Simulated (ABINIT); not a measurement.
# WS2 (Tungstenite): G0W0 with and without spin-orbit coupling

Is the spin-orbit change of the gap of WS2 (Tungstenite) the same in DFT and in GW?

Program: ABINIT 10.8.3. Level of theory: PBE and many-body steps on it, plane waves. Results are calculated unless marked as measured.

### Step 1. Starting point

The structure is hexagonal, space group P6_3/mmc (No. 194). The conventional cell has a = 3.153 Å, b = 3.153 Å, c = 12.323 Å, α = 90.00°, β = 90.00°, γ = 120.00°. Nearest to W lie 6 S at 2.40 Å. Nearest to S lie 3 W at 2.40 Å. Farther neighbours and most contacts between anions are not listed.

The cell and positions come from the Crystallography Open Database and are kept as given unless a step says otherwise. Spin-orbit coupling is left out unless a step names it.

### Step 2. Empty states on the mesh, 3×3×1 mesh, 133 bands

This step: ABINIT 10.8.3; DFT, PBE, plane waves, norm-conserving pseudopotentials.

The sums over transitions need many empty states on a uniform mesh; this step solves for them.

run.abi reads:

```
acell 3*1.0 Angstrom
rprim 
  3.153199999992 0.000000000002 0.000000000000
  -1.576599999998 2.730751303206 0.000000000000
  0.000000000000 0.000000000000 12.323000000000
ntypat 2
znucl 74 16
natom 6
typat 1 1 2 2 2 2
xred 
  0.333333333333 0.666666666667 0.250000000000
  0.666666666667 0.333333333333 0.750000000000
  0.333333333333 0.666666666667 0.622500000000
  0.666666666667 0.333333333333 0.122500000000
  0.333333333333 0.666666666667 0.877500000000
  0.666666666667 0.333333333333 0.377500000000
pp_dirpath "pseudos"
pseudos "W.upf, S.upf"
ecut 31
ngkpt 3 3 1
nshiftk 1
shiftk 0 0 0
kptopt 1
chksymbreak 0
iscf -2
irdden 1
istwfk *1
nband 133
nbdbuf 12
tolwfr 1e-09
nstep 60
prtvol 0
indata_prefix "in"
outdata_prefix "out"
tmpdata_prefix "tmp"
```

Started as:

```sh
> OMP_NUM_THREADS=1 mpirun -n 3 abinit run.abi > log
```

Numbers of over 12 decimals in the logs are rounded to 6 here.

The log of the run:

```text
.Version 10.8.3 of ABINIT. v10.8.2 released Aug 2026.

 Symmetries : space group P6_3/m m c (#194); Bravais hP (primitive hexag.)
[... echo of the input left out ...]
== DATASET  1 ==================================================================
-   mpi_nproc: 3, omp_nthreads: 1 (-1 if OMP is not activated)

--- !DatasetInfo
iteration_state: {dtset: 1, }
dimensions: {natom: 6, nkpt: 3, mband: 133, nsppol: 1, nspinor: 1, nspden: 1, mpw: 5917, }
cutoff_energies: {ecut:  31.0, pawecutdg:  -1.0, }
[...]
1.89578    1.89578    1.89979    1.89979    1.92507    1.94767    1.97700    1.97700
   2.00478    2.00478    2.00652    2.02088    2.03172    2.03172    2.04695    2.04695
   2.05380    2.05380    2.06096    2.07061    2.10093
 prteigrs : prtvol=0 or 1, do not print more k-points.

== END DATASET(S) ==============================================================
================================================================================

 -outvars: echo values of variables after computation  --------
            nband         133
             nkpt           3
          spgroup         194
 [... the other variables as echoed above ...]

 Calculation completed.
```

Elapsed: 32 s, on 3 MPI ranks of Arm Neoverse V1, shared host; peak memory 0.27 GiB; 95 s of CPU time.

Numbers from this step:

```
gap                                                           : 1.305 eV
k of the valence top                                          : 0, 0, 0
k of the conduction bottom                                    : 0.3333, 0.3333, 0
least direct gap                                              : 1.837 eV
k points computed                                             : 3
lowest point of the top converged band, above the valence top : 42.61 eV
```

On this mesh the gap is 1.305 eV.

The density comes from a self-consistent run that is not shown.

### Step 3. Screening, 3×3×1 mesh, 121 bands, screening to 119.7 eV

The RPA dielectric matrix is built and inverted for each q.

This step: RPA screening on PBE, plane waves, norm-conserving pseudopotentials.

run.abi: that of step 2 with these lines changed.

```diff
@@ -24,10 +24,11 @@
 chksymbreak 0
-iscf -2
-irdden 1
 istwfk *1
-nband 133
-nbdbuf 12
-tolwfr 1e-09
-nstep 60
-prtvol 0
+occopt 1
+irdwfk 1
+optdriver 3
+nband 121
+ecuteps 4.4
+inclvkb 0
+awtr 1
+symchi 1
 indata_prefix "in"
```

Started as:

```sh
> OMP_NUM_THREADS=1 mpirun -n 4 abinit run.abi > log
```

The log of the run:

```text
.Version 10.8.3 of ABINIT. v10.8.2 released Aug 2026.

 Symmetries : space group P6_3/m m c (#194); Bravais hP (primitive hexag.)
[... echo of the input left out ...]
== DATASET  1 ==================================================================
-   mpi_nproc: 4, omp_nthreads: 1 (-1 if OMP is not activated)

--- !DatasetInfo
iteration_state: {dtset: 1, }
dimensions: {natom: 6, nkpt: 3, mband: 121, nsppol: 1, nspinor: 1, nspden: 1, mpw: 5917, }
cutoff_energies: {ecut:  31.0, pawecutdg:  -1.0, }
electrons: {nelect:   5.20000000E+01, charge:   0.00000000E+00, occopt:   1.00000000E+00, tsmear:   1.00000000E-02, }

 SCREENING: Calculation of the susceptibility and dielectric matrices

 Based on a program developped by R.W. Godby, V. Olevano, G. Onida, and L. Reining.
 Incorporated in ABINIT by V. Olevano, G.-M. Rignanese, and M. Torrent.
.Using double precision arithmetic ; gwpc =  8

[... cell and pseudopotentials left out ...]
--------------------------------------------------------------------------------

 ==== K-mesh for the wavefunctions ====
 Number of points in the irreducible wedge :     3
[... list of points left out ...]
 Together with 24 symmetry operations and time-reversal symmetry
 yields     9 points in the full Brillouin Zone.

 ==== Q-mesh for the screening function ====
 Number of points in the irreducible wedge :     3
[... list of points left out ...]
 Together with 24 symmetry operations and time-reversal symmetry
 yields     9 points in the full Brillouin Zone.

 setmesh: FFT mesh size selected  =    20x   20x   90
          total number of points  =        36000

 vcoul_init : cutoff-mode = AUXILIARY_FUNCTION
 q-points for optical limit:   1
     1)      0.000010    0.000020    0.000030

- screening: taking advantage of time-reversal symmetry
- Maximum band index for partially occupied states nbvw = 26
- Remaining bands to be divided among processors   nbcw = 95
- Number of bands treated by each node ~23

 Number of electrons calculated from density =   52.0000; Expected =   52.0000
 average of density, n =  0.072620
 r_s =    1.4869
 omega_plasma =   25.9946 [eV]

 calculating chi0 at frequencies [eV] :
  1    0.000000E+00    0.000000E+00
  2    0.000000E+00    2.599465E+01

--------------------------------------------------------------------------------
  q-point number  1        q = ( 0.000000, 0.000000, 0.000000) [r.l.u.]
--------------------------------------------------------------------------------
[... chi0 elements left out ...]
 For q-point:  0.000010 0.000020 0.000030
  dielectric constant =  18.1040
  dielectric constant without local fields =  20.3877

  Average fulfillment of the sum rule on Im[epsilon] for q-point    1 :     76.29  [%]
[... wings left out ...]
  q-point number  2        q = ( 0.333333, 0.000000, 0.000000) [r.l.u.]
--------------------------------------------------------------------------------
[... chi0 elements left out ...]
  Average fulfillment of the sum rule on Im[epsilon] for q-point    2 :     71.53  [%]

 [... 1 further q-points ...]
```

Elapsed: 11 s, on 4 MPI ranks; peak memory 0.68 GiB.

Numbers from this step:

```
ε∞ with local fields, on this mesh, along the program's q direction : 18.10
the same without local fields                                       : 20.39
plasma frequency                                                    : 25.99 eV
plane waves in the screening matrix                                 : 315
```

Local fields lower ε∞ by 11 %. On a Γ-centred mesh this coarse the value itself is usually too large, while a short band sum pulls it down.

### Step 4. Scalar-relativistic

The self-energy is evaluated for the states that the input lists, and the levels follow from it, in one-shot runs by the linearised quasiparticle equation.

This step: G0W0 on PBE, plane waves, norm-conserving pseudopotentials.

run.abi: that of step 3 with these lines changed.

```diff
@@ -27,8 +27,17 @@
 irdwfk 1
-optdriver 3
+optdriver 4
 nband 121
+gwcalctyp 0
+ecutsigx 31
+symsigma 1
+nkptgw 2
+kptgw 
+  0.0000000000 0.0000000000 0.0000000000
+  0.3333333333 0.3333333333 0.0000000000
+bdgw 
+  25 28
+  25 28
 ecuteps 4.4
-inclvkb 0
-awtr 1
-symchi 1
+irdscr 1
+ppmodel 1
 indata_prefix "in"
```

The log of the run:

```text
.Version 10.8.3 of ABINIT. v10.8.2 released Aug 2026.

 Symmetries : space group P6_3/m m c (#194); Bravais hP (primitive hexag.)
[... echo of the input left out ...]
== DATASET  1 ==================================================================
-   mpi_nproc: 4, omp_nthreads: 1 (-1 if OMP is not activated)

--- !DatasetInfo
iteration_state: {dtset: 1, }
dimensions: {natom: 6, nkpt: 3, mband: 121, nsppol: 1, nspinor: 1, nspden: 1, mpw: 5917, }
cutoff_energies: {ecut:  31.0, pawecutdg:  -1.0, }
electrons: {nelect:   5.20000000E+01, charge:   0.00000000E+00, occopt:   1.00000000E+00, tsmear:   1.00000000E-02, }

 SIGMA: Calculation of the GW corrections

 Based on a program developped by R.W. Godby, V. Olevano, G. Onida, and L. Reining.
 Incorporated in ABINIT by V. Olevano, G.-M. Rignanese, and M. Torrent.
.Using double precision arithmetic ; gwpc =  8

[... cell and pseudopotentials left out ...]
--------------------------------------------------------------------------------

 ==== K-mesh for the wavefunctions ====
 Number of points in the irreducible wedge :     3
[... list of points left out ...]
 Together with 24 symmetry operations and time-reversal symmetry
 yields     9 points in the full Brillouin Zone.

 ==== Q-mesh for screening function ====
 Number of points in the irreducible wedge :     3
[... list of points left out ...]
 Together with 24 symmetry operations and time-reversal symmetry
 yields     9 points in the full Brillouin Zone.

 vcoul_init : cutoff-mode = AUXILIARY_FUNCTION
 q-points for optical limit:   1
     1)      0.000010    0.000020    0.000030
 setmesh: FFT mesh size selected  =    25x   25x  120
          total number of points  =        75000

 Number of electrons calculated from density =   52.0000; Expected =   52.0000
 average of density, n =  0.072620
 r_s =    1.4869
 omega_plasma =   25.9946 [eV]

 === KS Band Gaps ===
  >>>> For spin  1
   Minimum direct gap =   1.8369 [eV], located at k-point      :   0.3333  0.3333  0.0000
   Fundamental gap    =   1.3050 [eV], Top of valence bands at :   0.0000  0.0000  0.0000
                                       Bottom of conduction at :   0.3333  0.3333  0.0000
 SIGMA fundamental parameters:
 PLASMON POLE MODEL  1
 number of plane-waves for SigmaX                 5885
 number of plane-waves for SigmaC and W            315
 number of plane-waves for wavefunctions          5885
 number of bands                                   121
 number of independent spin polarizations            1
 number of spinorial components                      1
 number of k-points in IBZ                           3
 number of q-points in IBZ                           3
 number of symmetry operations                      24
 number of k-points in BZ                            9
 number of q-points in BZ                            9
 number of frequencies for dSigma/dE                 9
 frequency step for dSigma/dE [eV]                0.25
 number of omega for Sigma on real axis              0
 max omega for Sigma on real axis  [eV]           0.00
 zcut for avoiding poles [eV]                     0.10

 EPSILON^-1 parameters (SCR file):
 dimension of the eps^-1 matrix on file            315
 dimension of the eps^-1 matrix used               315
 number of plane-waves for wavefunctions          5885
 number of bands                                   121
 number of q-points in IBZ                           3
 number of frequencies                               2
 number of real frequencies                          1
 number of imag frequencies                          1

 matrix elements of self-energy operator (all in [eV])

 Perturbative Calculation

--- !SelfEnergy_ee
iteration_state: {dtset: 1, }
kpoint     : [   0.000,    0.000,    0.000, ]
spin       : 1
KS_gap     :    2.311
QP_gap     :    2.831
Delta_QP_KS:    0.521
data: !SigmaeeData |
     Band     E0 <VxcDFT>   SigX SigC(E0)      Z dSigC/dE  Sig(E)    E-E0       E
       25   8.288 -14.437 -15.680   1.522   0.792  -0.263 -14.217   0.221   8.509
       26   9.509 -15.563 -16.434   1.312   0.788  -0.268 -15.215   0.348   9.857
       27  11.820 -15.231 -10.331  -3.803   0.791  -0.264 -14.363   0.868  12.688
       28  11.820 -15.231 -10.331  -3.803   0.791  -0.264 -14.363   0.868  12.688

--- !SelfEnergy_ee
iteration_state: {dtset: 1, }
kpoint     : [   0.333,    0.333,    0.000, ]
spin       : 1
KS_gap     :    1.837
QP_gap     :    2.569
Delta_QP_KS:    0.732
data: !SigmaeeData |
     Band     E0 <VxcDFT>   SigX SigC(E0)      Z dSigC/dE  Sig(E)    E-E0       E
       25   8.770 -15.016 -16.290   1.621   0.791  -0.265 -14.742   0.275   9.044
       26   8.977 -15.446 -16.647   1.610   0.790  -0.267 -15.123   0.322   9.299
       27  10.814 -16.352 -11.240  -3.778   0.790  -0.266 -15.298   1.054  11.868
       28  10.814 -16.352 -11.240  -3.778   0.790  -0.266 -15.298   1.054  11.868

== END DATASET(S) ==============================================================
================================================================================

 -outvars: echo values of variables after computation  --------
           etotal      0.0000000000E+00
            nband         121
             nkpt           3
          spgroup         194
 [... the other variables as echoed above ...]

 Calculation completed.
```

Elapsed: 8.7 s, on 4 MPI ranks; peak memory 0.65 GiB; 35 s of CPU time.

This step gave:

```yaml
g0w0_gap_on_the_points_computed: 2.011 eV
starting_gap_on_the_mesh: 1.305 eV
k_of_the_valence_top: 0, 0, 0
k_of_the_conduction_bottom: 0.3333, 0.3333, 0
z_at_the_valence_top: 0.788
z_at_the_conduction_bottom: 0.79
least_direct_g0w0_gap_on_the_computed_points: 2.569 eV
```

The gap on the mesh goes from 1.31 eV to 2.01 eV, a correction of +0.71 eV.

### Step 5. Empty states on the mesh, 3×3×1 mesh, 266 bands

This step: DFT, PBE with spin-orbit coupling, plane waves, norm-conserving pseudopotentials.

run.abi: that of step 4 with these lines changed.

```diff
@@ -19,2 +19,3 @@
 ecut 31
+nspinor 2
 ngkpt 3 3 1
@@ -24,20 +25,10 @@
 chksymbreak 0
+iscf -2
+irdden 1
 istwfk *1
-occopt 1
-irdwfk 1
-optdriver 4
-nband 121
-gwcalctyp 0
-ecutsigx 31
-symsigma 1
-nkptgw 2
-kptgw 
-  0.0000000000 0.0000000000 0.0000000000
-  0.3333333333 0.3333333333 0.0000000000
-bdgw 
-  25 28
-  25 28
-ecuteps 4.4
-irdscr 1
-ppmodel 1
+nband 266
+nbdbuf 24
+tolwfr 1e-09
+nstep 60
+prtvol 0
 indata_prefix "in"
```

Started as:

```sh
> OMP_NUM_THREADS=1 mpirun -n 3 abinit run.abi > log
```

The log of the run:

```text
.Version 10.8.3 of ABINIT. v10.8.2 released Aug 2026.

 Symmetries : space group P6_3/m m c (#194); Bravais hP (primitive hexag.)
[... echo of the input left out ...]
== DATASET  1 ==================================================================
-   mpi_nproc: 3, omp_nthreads: 1 (-1 if OMP is not activated)

--- !DatasetInfo
iteration_state: {dtset: 1, }
dimensions: {natom: 6, nkpt: 3, mband: 266, nsppol: 1, nspinor: 2, nspden: 1, mpw: 5917, }
cutoff_energies: {ecut:  31.0, pawecutdg:  -1.0, }
[...]
2.02284    2.02284    2.04081    2.04081    2.04631    2.04631    2.04769    2.04769
   2.05341    2.05342    2.05567    2.05567    2.06091    2.06091    2.07054    2.07054
   2.10088    2.10089
 prteigrs : prtvol=0 or 1, do not print more k-points.

== END DATASET(S) ==============================================================
================================================================================

 -outvars: echo values of variables after computation  --------
            nband         266
             nkpt           3
          spgroup         194
 [... the other variables as echoed above ...]

 Calculation completed.
```

Elapsed: 4.6 min, on 3 MPI ranks; peak memory 0.42 GiB.

This step gave:

| Quantity | Value |
| --- | --- |
| gap | 1.233 eV |
| k of the valence top | 0, 0, 0 |
| k of the conduction bottom | 0.3333, 0.3333, 0 |
| least direct gap | 1.649 eV |
| k points computed | 3 |
| lowest point of the top converged band, above the valence top | 42.55 eV |

On this mesh the gap is 1.233 eV.

The density comes from a self-consistent run that is not shown, made with spin-orbit coupling and fully relativistic files.

### Step 6. Screening, 3×3×1 mesh, 242 bands, screening to 119.7 eV

This step: RPA screening on PBE with spin-orbit coupling, plane waves, norm-conserving pseudopotentials.

run.abi: that of step 5 with these lines changed.

```diff
@@ -25,10 +25,11 @@
 chksymbreak 0
-iscf -2
-irdden 1
 istwfk *1
-nband 266
-nbdbuf 24
-tolwfr 1e-09
-nstep 60
-prtvol 0
+occopt 1
+irdwfk 1
+optdriver 3
+nband 242
+ecuteps 4.4
+inclvkb 0
+awtr 1
+symchi 1
 indata_prefix "in"
```

Started as:

```sh
> OMP_NUM_THREADS=1 mpirun -n 4 abinit run.abi > log
```

The log of the run:

```text
.Version 10.8.3 of ABINIT. v10.8.2 released Aug 2026.

 Symmetries : space group P6_3/m m c (#194); Bravais hP (primitive hexag.)
[... echo of the input left out ...]
== DATASET  1 ==================================================================
-   mpi_nproc: 4, omp_nthreads: 1 (-1 if OMP is not activated)

--- !DatasetInfo
iteration_state: {dtset: 1, }
dimensions: {natom: 6, nkpt: 3, mband: 242, nsppol: 1, nspinor: 2, nspden: 1, mpw: 5917, }
cutoff_energies: {ecut:  31.0, pawecutdg:  -1.0, }
electrons: {nelect:   5.20000000E+01, charge:   0.00000000E+00, occopt:   1.00000000E+00, tsmear:   1.00000000E-02, }

 SCREENING: Calculation of the susceptibility and dielectric matrices

 Based on a program developped by R.W. Godby, V. Olevano, G. Onida, and L. Reining.
 Incorporated in ABINIT by V. Olevano, G.-M. Rignanese, and M. Torrent.
.Using double precision arithmetic ; gwpc =  8

[... cell and pseudopotentials left out ...]
--------------------------------------------------------------------------------

 ==== K-mesh for the wavefunctions ====
 Number of points in the irreducible wedge :     3
[... list of points left out ...]
 Together with 24 symmetry operations and time-reversal symmetry
 yields     9 points in the full Brillouin Zone.

 ==== Q-mesh for the screening function ====
 Number of points in the irreducible wedge :     3
[... list of points left out ...]
 Together with 24 symmetry operations and time-reversal symmetry
 yields     9 points in the full Brillouin Zone.

 setmesh: FFT mesh size selected  =    20x   20x   90
          total number of points  =        36000

 vcoul_init : cutoff-mode = AUXILIARY_FUNCTION
 q-points for optical limit:   1
     1)      0.000010    0.000020    0.000030

- screening: taking advantage of time-reversal symmetry
- Maximum band index for partially occupied states nbvw = 52
- Remaining bands to be divided among processors   nbcw = 190
- Number of bands treated by each node ~47

 Number of electrons calculated from density =   52.0000; Expected =   52.0000
 average of density, n =  0.072620
 r_s =    1.4869
 omega_plasma =   25.9946 [eV]

 calculating chi0 at frequencies [eV] :
  1    0.000000E+00    0.000000E+00
  2    0.000000E+00    2.599465E+01

--------------------------------------------------------------------------------
  q-point number  1        q = ( 0.000000, 0.000000, 0.000000) [r.l.u.]
--------------------------------------------------------------------------------
[... chi0 elements left out ...]
 For q-point:  0.000010 0.000020 0.000030
  dielectric constant =  18.9811
  dielectric constant without local fields =  21.3430

  Average fulfillment of the sum rule on Im[epsilon] for q-point    1 :     76.33  [%]
[... wings left out ...]
  q-point number  2        q = ( 0.333333, 0.000000, 0.000000) [r.l.u.]
--------------------------------------------------------------------------------
[... chi0 elements left out ...]
  Average fulfillment of the sum rule on Im[epsilon] for q-point    2 :     71.59  [%]

 [... 1 further q-points ...]
```

The job ended after 65 s (4 MPI ranks; peak memory 1.8 GiB; 4.3 min of CPU time).

Numbers from this step:

```
ε∞ with local fields, on this mesh, along the program's q direction : 18.98
the same without local fields                                       : 21.34
plasma frequency                                                    : 25.99 eV
plane waves in the screening matrix                                 : 315
```

[end of part 1 of 2]

[Paths, hosts, dates, memory and timing lines, banners, echoed tables and standing remarks are left out of the program output.]

[Logs are printed without paths, hosts, clocks, repeated set-up lines and the standing remarks that a program may print on its own settings, such as how far it seeks lower states.]

[Runs of the session that timed out or met a known fault of the program may be left out.]

[Hosts, paths, dates, database ids (printed as entryN), source tags and the programs' standing remarks are cut or masked in the printed files.]

[G0W0 gaps are taken among the corrected bands and points alone; a level outside them can change the order at an edge.]

[Where the unnamed code stands beside ABINIT at settings called matched, ABINIT's density can come from a denser mesh and the files from another edition; pairs whose starting gaps differed by over 0.03 eV were left out, so agreement reads better than it is.]
